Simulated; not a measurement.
# The substitutional impurity Cs_Al in AlN (P6_3mc) at charge +1, part 2 of 2

One charge state (+1) of a substitutional impurity in AlN (P6_3mc), run in a cell of 72 host atoms with 1 Al taken out and 1 Cs put in.

Plane-wave PAW DFT, r2SCAN; relaxation and single points of a defect supercell at fixed charge in a uniform background.

So far: The structure; Relaxation, r2SCAN.

## (3) Levels and charges at this geometry

Level of this step: plane-wave PAW DFT, r2SCAN; single point of a charged defect supercell on the structure relaxed with r2SCAN; PAW set soft_1.

The relaxed structure is kept and the sampling changed to a 2×2×2 shifted mesh. This run also reports how far each state near the gap is spread, and the spin density at the nuclei.

The sampling is now a 2×2×2 shifted mesh.

qp1_M3.point/input.yaml

```yaml
crystal:
  checkpoint: "../qp1_M3.relax.run"
  host: checkpoint
total_charge: 1
basis:
  ecutwfc: 500
  xc_grid: 2
hamiltonian:
  xc: r2scan
  pseudopotentials: { kind: paw, paw: { folder: soft_1 } }
kpoints:
  mp_grid: { grid: [2, 2, 2], shift: [0.5, 0.5, 0.5] }
magnetization:
  spin_polarized: true
  initial_magnetization: 3
  spin_locking: { lock_magnetization: hard }
scf:
  occupations: { method: fermi_dirac, width: 0.01 }
  max_iter: 80
output:
  forces: true
  eigenvalues: true
  charged_corrections:
    epsilon: [4.49, 4.49, 4.72]
    static_epsilon: [8.15, 8.15, 9.65]
    defect_position: [0.444444, 0.555556, 0.499602]
  eigenstates: { localisation: true }
  populations: true
  efg: {}
checkpoint:
  read: "../qp1_M3.relax.run"
  write: "../qp1_M3.point.run"
  compress: false
  write_wavefunctions: false
  write_every: 100000
```

Command:

```bash
$ dft run input.yaml --threads 4 --pin off --max-ram 15073MiB --backend cpu --events-out ev --progress --plain --runs-dir out
```

Numbers of over 12 decimals in the logs are rounded to 6 here.

The program printed:

```text
[...]
crystal.checkpoint: the structure is that of <dir>, a `relax` run, at its step 13: its result, under r2scan at a charge of 1 e; 72 atoms read, 0 with a starting moment; crystal.structure_sha256 for this input is
Cs: output.efg is read without spin–orbit coupling, which moves field gradients at and beside such atoms by some per cent and up to a factor of two; PAW files take it under magnetization.noncollinear and magnetization.spin_orbit
[...]
Crystal: 72 atoms, lattice volume = 748.907 Å³
Basis set: ecut = 500 eV, 18913 PW (Γ), exchange–correlation on 144×144×150 points (8 copies of the dense FFT grid, shifted against one another)
Bands: 220, of which v1, the nominal top of the filled ones, is band 147 counted from 1 (146 counted from 0)
Symmetry: 1 space group operations
[...]
k-points: 4 of 8 (time reversal used)
[...]
Stability of the state it starts from, as read at its close in the collinear treatment: not read, because the mixer in use, unlike msr1, does not test its closes by its own steps (another_mixer); its run was given moments
Starting moments: Σ|m| = 3 μB on 72 of 72 sites; this step starts from the density that it was given
[...]
SCF iter   9: F=-38567.270480 eV  HF=-38567.270480 eV  |F-HF|=3.78e-9  |Δ(HF+E_count)|=   3.55e-8  Δρ=9.25e-7 (↑9.13e-7 ↓9.25e-7)  dr2=1.73e-8  dr2_τ=2.09e-10  dr2_m=4.64e-10  M=3.000 μB ∫|m|=3.259 μB  ethr=3.41e-11  ⟨swp⟩=8.4  Hψ=5963  notcnv=0
SCF 1 converged in 9 iterations: F = -38567.270480 eV  dr2 = 1.73e-8
[...]
this state was not tested for a lower state beside it, because the mixer in use, unlike msr1, does not test its closes by its own steps (another_mixer; see scf.mixing.algorithm and scf.lower_state_search)
SCF converged after 9 iterations
Magnetization: 3.0000 μB (148.0000 up, 145.0000 down)
Absolute magnetization: 3.2592 μB (∫|ρ↑−ρ↓|, with the PAW one-centre terms)
[...]
Per-site moments (μB) at R_I (Å): [(5.6539168496779614e-5, 0.769931), (-0.000639887, 0.761484), (0.00202846, 0.772770), [... 69 left out ...]
Free energy (F): -38567.270480 eV
[...]
Internal energy: -38567.270480 eV  (E = F + TS)
E sigma→0 (E₀):  -38567.270480 eV
Fermi energy:    8.283392 (↑ 10.355456, ↓ 8.282863) eV
[...]
--- Forces (eV/Å), atoms counted from 1 ---
  atom   1  Al     0.02006774    -0.02556425    -0.01680702
  atom   2  Al    -0.07469891    -0.00908436    -0.03811231
  [... 8 atoms left out ...]
  atom  11  N      0.01177807     0.03864960    -0.02212044
  [... 14 atoms left out ...]
  atom  26  Al    -0.02911732     0.01364008    -0.02389403
  [... 7 atoms left out ...]
  atom  34  Cs     0.02030763    -0.01581419     0.06043750
  atom  35  N      0.06954046    -0.03761466     0.01262034
  atom  36  N     -0.05231041     0.03304250     0.01131440
  [... 3 atoms left out ...]
  atom  40  N     -0.03792008     0.02350978     0.08035793
  [... 1 atom left out ...]
  atom  42  Al    -0.03001073     0.00673127    -0.02141919
  atom  43  N     -0.02987823    -0.02560593    -0.02065585
  [... 14 atoms left out ...]
  atom  58  Al    -0.02642297     0.01443425    -0.02364089
  [... 7 atoms left out ...]
  atom  66  Al    -0.02653231     0.06770379    -0.03648403
  [... 6 atoms left out ...]
  max |Σ_I F_I| component: 3.55e-2 eV/Å
--- PAW observables at the nuclei: V_zz in 10²¹ V/m², potentials from the cell's mean, atoms counted from 1 ---
  [... 20 lines on atoms farther from the defect left out ...]
  atom  11  N  V_zz =    +8.686634   η = 0.0272   by run symmetry: allowed
            electrostatic potential = -516.403814 V   contact ρ = 1414.385539 e/Å³   contact ρ_s (e/Å³): all electrons +0.781114, valence +1.656013
  [... 28 lines on atoms farther from the defect left out ...]
  atom  26  Al V_zz =    -1.405791   η = 0.7165   by run symmetry: allowed
[...]
atom  34  Cs V_zz =   -26.456859   η = 0.0252   by run symmetry: allowed
[...]
atom  35  N  V_zz =    +8.722543   η = 0.0252   by run symmetry: allowed
[...]
atom  36  N  V_zz =    +0.139959   η = 0.4623   by run symmetry: allowed
[...]
atom  40  N  V_zz =    -2.280751   η = 0.0171   by run symmetry: allowed
[...]
atom  42  Al V_zz =    -1.409750   η = 0.6796   by run symmetry: allowed
[...]
atom  43  N  V_zz =    +8.681097   η = 0.0269   by run symmetry: allowed
[...]
atom  58  Al V_zz =    -1.405294   η = 0.7192   by run symmetry: allowed
[...]
atom  66  Al V_zz =    -1.416467   η = 0.7681   by run symmetry: allowed
[...]
F Makov-Payne    = n/a  (the rows are of the electrons' constant alone; dft place-levels tells what screens the charge)
[...]
--- Band table (eV; the first three rows and the last of 8) ---
[...]
[... further k-points left out ...]
--- Löwdin populations: 72 sites ---
  site symbol       q [e]    m [muB]
     0     Al      1.8456    -0.0002
     1     Al      1.8954    -0.0158
  [... 8 atoms left out ...]
    10      N      5.8278     0.8190
  [... 14 atoms left out ...]
    25     Al      1.8944    -0.0162
  [... 7 atoms left out ...]
    33     Cs      7.5477     0.2302
    34      N      5.8272     0.8208
    35      N      6.0483     0.0119
  [... 3 atoms left out ...]
    39      N      6.1268     0.0516
  [... 1 atom left out ...]
    41     Al      1.8964    -0.0160
    42      N      5.8281     0.8186
  [... 14 atoms left out ...]
    57     Al      1.8945    -0.0162
  [... 7 atoms left out ...]
    65     Al      1.8955    -0.0157
  [... 6 atoms left out ...]
  spilling = 0.008739 (of n_electrons = 293.000000)
```

Elapsed: 3.1 min, on 4 threads of Arm Neoverse V1, shared host; peak memory 4.6 GiB.

Reading the cycles: dr2 is the Hartree energy of the density residual (eV), the measure of convergence; HF is the Harris–Foulkes estimate of the energy, which meets the free energy F at convergence.

Under r2SCAN at a 2×2×2 shifted mesh the largest force component on this structure is 0.08 eV/Å.

States next to the filling edge at the first k-point, on the run's own zero (eigenstates.tsv). The participation number counts the atoms that a state is spread over, of 72; bands count from 0.

```
spin  band  energy (eV)  occupation  participation  largest share on  share
down   139        6.847        1.00           37.3               N40   0.05
down   140        6.895        1.00           38.3               N12   0.06
down   141        6.953        1.00           34.0               N47   0.07
down   142        7.016        1.00           20.8               N39   0.13
down   143        7.070        1.00           29.0               N36   0.12
down   144        7.990        1.00            4.5               N40   0.45
down   145        8.722        0.00            6.2               N35   0.27
down   146        9.154        0.00            6.8               N43   0.24
down   147        9.245        0.00            6.7               N11   0.22
down   148       13.098        0.00           48.1              Cs34   0.06
down   149       13.241        0.00           47.5              Cs34   0.06
  up   142        6.867        1.00           41.8                N7   0.04
  up   143        6.925        1.00           38.7               N39   0.06
  up   144        6.964        1.00           28.6               N47   0.08
  up   145        7.027        1.00           34.1               N36   0.09
  up   146        7.099        1.00           18.6               N35   0.10
  up   147        7.968        1.00            4.4               N40   0.45
  up   148       13.054        0.00           40.7              Cs34   0.08
  up   149       13.187        0.00           47.0              Cs34   0.05
  up   150       13.236        0.00           43.6              Cs34   0.07
  up   151       13.347        0.00           53.4              Cs34   0.05
  up   152       13.433        0.00           54.8              Cs34   0.07
```

Under r2SCAN at the first k-point of a 2×2×2 shifted mesh, the highest filled state is spin down, spread over 4 of 72 atoms, and the lowest empty one, 0.73 eV above it, is spin down, spread over 6 of 72 atoms.

Löwdin populations of the atoms near the centre, and their excess over far atoms of the same element, which can also hold differences between inequivalent host sites (the log counts sites from 0):

```
atom  distance from the centre (Å)  electrons  excess
Cs34                          0.07      7.548       -
 N35                          2.36      5.827  -0.240
 N43                          2.38      5.828  -0.239
 N11                          2.38      5.828  -0.240
 N40                          2.62      6.127   0.059
 N36                          3.10      6.048  -0.019
Al58                          3.18      1.894   0.045
Al26                          3.18      1.894   0.045
```

The largest moments in the atoms' spheres: N35 0.58, N11 0.57, N43 0.57, Cs34 0.20, N51 0.07, N27 0.07 μB.

Isotropic hyperfine couplings from the contact spin densities (Fermi contact term with core polarisation, no dipolar part), the largest:

```
atom  isotope  distance from the centre (Å)  contact spin density (e/Å³)  A (MHz)
Cs34    133Cs                          0.07                         12.7    369.2
 N35      14N                          2.36                        0.786     12.5
 N11      14N                          2.38                        0.781     12.5
 N43      14N                          2.38                        0.781     12.5
Al33     27Al                          3.26                       -0.114     -6.6
Al26     27Al                          3.18                       -0.113     -6.5
Al58     27Al                          3.18                       -0.113     -6.5
Al10     27Al                          3.19                       -0.112     -6.4
Al42     27Al                          3.19                       -0.112     -6.4
 Al9     27Al                          3.26                       -0.110     -6.3
```

From the caveats of place-levels on the r2SCAN run of this state at a 2×2×2 shifted mesh, each cut to its opening words:

- charge +1 (3 μB): it parts from the run at its places by a charge that spreads by about 1.4 Å along one vector (1.4 Å or more is wide), by its potential at epsilon [4.49, 4.49, [...]
- charge +1 (3 μB): its alignment with the host at atomic sites is doubtful: the mean over the far sites moves by -0.0914 eV from their farther parts to their nearer, more than [...]
- charge +1 (3 μB): its displacements don't fall off away from the defect: farther atoms stand 0.038 Å off the host's places
- charge +1 (3 μB): flagged: stability check not made

## (4) Summary of results

| Item | Value |
| --- | --- |
| charge | +1 |
| total moment | 3.00 μB, locked in the input |
| energy gained in the first finished relaxation of this state as set up | 10.12 eV, from the randomly displaced start |
| largest displacement from the ideal sites | 0.72 Å |
| neighbours of Cs34 | N 2.40, N 2.40, N 2.40, N 2.55, Al 3.17, Al 3.17, Al 3.17, Al 3.17, N 3.17, Al 3.18, Al 3.19, Al 3.19, Al 3.19, Al 3.19 Å |
| correction by place-levels, image charge and alignment (r2SCAN) | 0.60 eV |
| move of Cs34 off its site | 0.07 Å |
| highest filled state at the first k-point | spin down, spread over 4 of 72 atoms |
| lowest empty state at the first k-point | 0.73 eV above it, spin down, spread over 6 of 72 atoms |
| largest moment in an atom's sphere | 0.58 μB on N35; 2 others come within a tenth of that |
| largest contact hyperfine coupling | 369 MHz (133Cs, Cs34) |

What this shows: At charge +1 the cell relaxes by 10.12 eV from its start (a figure that depends in part on that start) in its first finished relaxation; after the last one (r2SCAN) atoms stand up to 0.72 Å from the ideal sites; at the first k-point the highest filled state is spread over 4 of 72 atoms and the lowest empty one lies 0.73 eV above it. place-levels (r2SCAN) holds charge +1 at 1 μB (lowest) and 3 μB (0.01 eV over the lowest), and puts (+1/0) at 1.03 eV above the valence top, with a gap of 4.88 eV. The energy fell by 10.117 eV from the randomly displaced start; against the sites as typed, N40 ends farthest off, by 0.72 Å, once the mean shift is taken out. What this leaves open: r2SCAN makes the gap too small and tends to spread out bound carriers; spin–orbit coupling, which can matter with heavy atoms, is left out.

[Logs are printed without paths, hosts, clocks, repeated set-up lines and the standing remarks that a program may print on its own settings, such as how far it seeks lower states.]

[Hosts, paths, dates, database ids (printed as entryN), source tags and the programs' standing remarks are cut or masked in the printed files.]

[A defect's name tells the site on which it was built; relaxed atoms can leave that site.]

[For some hosts the program warned that the k-mesh of the response run may be too coarse for force constants and the static dielectric constant; such warnings are not shown here.]
